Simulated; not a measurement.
# The false plateau in GW convergence: MoSe2 (P6_3/mmc), part 2 of 2

Aim: vary empty bands and screening cutoff apart and together in G0W0 on MoSe2 (P6_3/mmc).

G0W0 on PBE, plane waves, PAW; PAW set soft_1. Known limits of the many-body steps: not at the basis limit; no spin-orbit coupling; coarse k mesh.

So far. Step 7 (503 empty bands, screening to 150 eV): The G0W0 gap on the mesh is 1.114 eV.

The database entry behind the starting cell has ideal inner coordinates that were not refined, so it need not match the best structure at ambient conditions.

**8. 894 empty bands, screening to 220 eV**

File input.yaml:

```yaml
crystal:
  lattice:
    - [3.288, 0.0, 0.0]
    - [-1.644, 2.8474915276, 0.0]
    - [0.0, 0.0, 12.9]
  atoms:
    - { symbol: Mo, position: [0.3333333333, 0.6666666667, 0.25] }
    - { symbol: Mo, position: [0.6666666667, 0.3333333333, 0.75] }
    - { symbol: Se, position: [0.3333333333, 0.6666666667, 0.6203468504] }
    - { symbol: Se, position: [0.6666666667, 0.3333333333, 0.1203468504] }
    - { symbol: Se, position: [0.3333333333, 0.6666666667, 0.8796531496] }
    - { symbol: Se, position: [0.6666666667, 0.3333333333, 0.3796531496] }
kpoints:
  mp_grid: { grid: [6, 6, 2] }
hamiltonian:
  xc: pbe
  pseudopotentials: { kind: paw, paw: { folder: soft_1 } }
scf:
  occupations: { method: fixed }
gw:
  n_empty_bands: 894
  ecut_chi: 220
  qp_bands: [v2, c2]
  qp_kpoints: band_edges
  screening: { model: contour_deformation }
```

The run is started by

```bash
dft run input.yaml --threads 2 --pin off --max-ram 73728MiB --backend cuda --events-out ev --progress --plain --runs-dir out --devices 1 --max-vram 13GiB
```

Numbers of over 12 decimals in the logs are rounded to 6 here.

The log of the run:

```text
GPUs: using 1 of 1 available (devices: 1).
[...]
GPU FFT provider: cuFFT
GPU libraries: cuBLAS 13.8.2, cuFFT 12.4.0, cuSOLVER 12.3.4
Crystal: 6 atoms, lattice volume = 120.777 Å³
Basis set: ecut = 420 eV, 2395 PW (Γ)
Bands: 56, of which v1, the nominal top of the filled ones, is band 46 counted from 1 (45 counted from 0)
Symmetry: 24 space group operations
[...]
k-points: 14 of 72
[...]
1    48     14.6246   -13.8191    -4.3295   -18.2118  0.7373    14.6879    14.6878  root
[...]
13    45     11.7327   -18.8771     0.2386   -18.4884  0.7291    11.5823    11.5826  root
    13    46     11.7327   -18.8771     0.2386   -18.4884  0.7291    11.5823    11.5826  root
    13    47     13.2985   -15.9664    -4.1783   -20.3708  0.7191    13.5255    13.5246  root
    13    48     13.2985   -15.9664    -4.1783   -20.3708  0.7191    13.5255    13.5246  root
[key lines of the parts left out:]
SCF converged after 10 iterations
Free energy (F): -31792.459898 eV
Fermi energy:    12.119432 eV
```

It took 89 s on 1 × NVIDIA H100 80GB HBM3 (shared by 6 runs) with 2 threads of AMD EPYC 7R13 (Zen 3), shared host; peak memory 3.6 GiB; 2.2 min of CPU time.

The G0W0 gap on the mesh is 1.134 eV.

**9. 274 empty bands, screening to 300 eV**

input.yaml: that of step 8 with these lines changed.

```diff
@@ -20,4 +20,4 @@
 gw:
-  n_empty_bands: 894
-  ecut_chi: 220
+  n_empty_bands: 274
+  ecut_chi: 300
   qp_bands: [v2, c2]
```

The log of the run:

```text
GPUs: using 1 of 1 available (devices: 1).
[...]
GPU FFT provider: cuFFT
GPU libraries: cuBLAS 13.8.2, cuFFT 12.4.0, cuSOLVER 12.3.4
Crystal: 6 atoms, lattice volume = 120.777 Å³
Basis set: ecut = 420 eV, 2395 PW (Γ)
Bands: 56, of which v1, the nominal top of the filled ones, is band 46 counted from 1 (45 counted from 0)
Symmetry: 24 space group operations
[...]
k-points: 14 of 72
[...]
1    48     14.6246   -13.8191    -4.0569   -18.2118  0.7374    14.9631    14.9604  root
[...]
13    45     11.7327   -18.8771     0.4814   -18.4884  0.7285    11.8253    11.8255  root
    13    46     11.7327   -18.8771     0.4814   -18.4884  0.7285    11.8253    11.8255  root
    13    47     13.2985   -15.9664    -3.9143   -20.3708  0.7178    13.7934    13.7886  root
    13    48     13.2985   -15.9664    -3.9143   -20.3708  0.7178    13.7934    13.7886  root
[key lines of the parts left out:]
SCF converged after 10 iterations
Free energy (F): -31792.459898 eV
Fermi energy:    12.119432 eV
```

It took 56 s on 1 × NVIDIA H100 80GB HBM3 (shared by 6 runs) with 2 threads; peak memory 5.2 GiB.

The G0W0 gap on the mesh is 1.110 eV.

**10. 1425 empty bands, screening to 300 eV**

input.yaml: that of step 9 with these lines changed.

```diff
@@ -20,3 +20,3 @@
 gw:
-  n_empty_bands: 274
+  n_empty_bands: 1425
   ecut_chi: 300
```

The log of the run:

```text
GPUs: using 1 of 1 available (devices: 1).
[...]
GPU FFT provider: cuFFT
GPU libraries: cuBLAS 13.8.2, cuFFT 12.4.0, cuSOLVER 12.3.4
Crystal: 6 atoms, lattice volume = 120.777 Å³
Basis set: ecut = 420 eV, 2395 PW (Γ)
Bands: 56, of which v1, the nominal top of the filled ones, is band 46 counted from 1 (45 counted from 0)
Symmetry: 24 space group operations
[...]
k-points: 14 of 72
[...]
1    48     14.6246   -13.8191    -4.3947   -18.2118  0.7372    14.6226    14.6226  root
[...]
13    45     11.7327   -18.8771     0.1778   -18.4884  0.7283    11.5212    11.5218  root
    13    46     11.7327   -18.8771     0.1778   -18.4884  0.7283    11.5212    11.5218  root
    13    47     13.2985   -15.9664    -4.2463   -20.3708  0.7177    13.4571    13.4566  root
    13    48     13.2985   -15.9664    -4.2463   -20.3708  0.7177    13.4571    13.4566  root
[key lines of the parts left out:]
SCF converged after 10 iterations
Free energy (F): -31792.459898 eV
Fermi energy:    12.119432 eV
```

Run time: 2.3 min. Hardware: 1 × NVIDIA H100 80GB HBM3 (shared by 6 runs) with 2 threads; peak memory 6.6 GiB; 3.9 min of CPU time.

The G0W0 gap on the mesh is 1.145 eV.

**11. The grid**

Start PBE, 6×6×2 mesh. Times are wall times on 1 × NVIDIA H100 80GB HBM3 (shared by 6 runs) with 2 threads of AMD EPYC 7R13 (Zen 3), shared host, good to a factor of about two.

| cutoff (eV) | plane waves at q = 0 | bands summed | gap (eV) | Σc valence (eV) | Σc conduction (eV) | time |
| --- | --- | --- | --- | --- | --- | --- |
| 50 | 81 | 142 | 1.008 | 1.04 | -3.22 | 19 s |
| 50 | 81 | 549 | 1.017 | 0.71 | -3.54 | 31 s |
| 100 | 291 | 320 | 1.084 | 0.58 | -3.61 | 24 s |
| 100 | 291 | 1471 | 1.095 | 0.42 | -3.76 | 3.4 min |
| 150 | 523 | 142 | 1.059 | 1.02 | -3.19 | 27 s |
| 150 | 523 | 549 | 1.114 | 0.40 | -3.76 | 36 s |
| 220 | 835 | 940 | 1.134 | 0.28 | -3.86 | 89 s |
| 300 | 1441 | 320 | 1.110 | 0.54 | -3.62 | 56 s |
| 300 | 1441 | 1471 | 1.145 | 0.21 | -3.91 | 2.3 min |

**12. Summary of results**

- 142 bands, 50 eV: 1.008 eV
- 549 bands, 50 eV: 1.017 eV
- 320 bands, 100 eV: 1.084 eV
- 1471 bands, 100 eV: 1.095 eV
- 142 bands, 150 eV: 1.059 eV
- 549 bands, 150 eV: 1.114 eV
- 940 bands, 220 eV: 1.134 eV
- 320 bands, 300 eV: 1.110 eV
- 1471 bands, 300 eV: 1.145 eV
- estimated limit along the diagonal: 1.16 eV
- mesh and start: 6×6×2, PBE

**Reading.** At 50 eV, going from 142 to 549 bands moves the gap by +0.01 eV. At 100 eV, going from 320 to 1471 bands moves the gap by +0.01 eV. At 150 eV, going from 142 to 549 bands moves the gap by +0.05 eV. At 300 eV, going from 320 to 1471 bands moves the gap by +0.04 eV. At 142 bands, raising the cutoff from 50 to 150 eV moves it by +0.05 eV. At 549 bands, raising the cutoff from 50 to 150 eV moves it by +0.10 eV. At 320 bands, raising the cutoff from 100 to 300 eV moves it by +0.03 eV. At 1471 bands, raising the cutoff from 100 to 300 eV moves it by +0.05 eV. Along the diagonal, where both rise together, the two highest rungs point to 1.16 eV. Gaps are over the mesh's points; an edge off the mesh would be missed. A low cutoff hides what high bands add, so a band series at one cutoff can look settled before the gap is. The 6×6×2 mesh is coarse for this cell (its supercell is 20 Å along the shortest edge). The RPA ε∞ on it, from the PBE start, is 7.95 and 16.19; such meshes misread the long-range screening, most where the gap is narrow. The many-body steps are scalar-relativistic: spin-orbit coupling is not in them.

[Paths, hosts, dates, memory and timing lines, banners, echoed tables and standing remarks are left out of the program output.]

[Logs are printed without paths, hosts, clocks, repeated set-up lines and the standing remarks that a program may print on its own settings, such as how far it seeks lower states.]

[Runs of the session that timed out or met a known fault of the program may be left out.]

[Cells called generated may have been cut or substituted from an entry of the Crystallography Open Database or the Materials Project.]

[Hosts, paths, dates, database ids (printed as entryN), source tags and the programs' standing remarks are cut or masked in the printed files.]
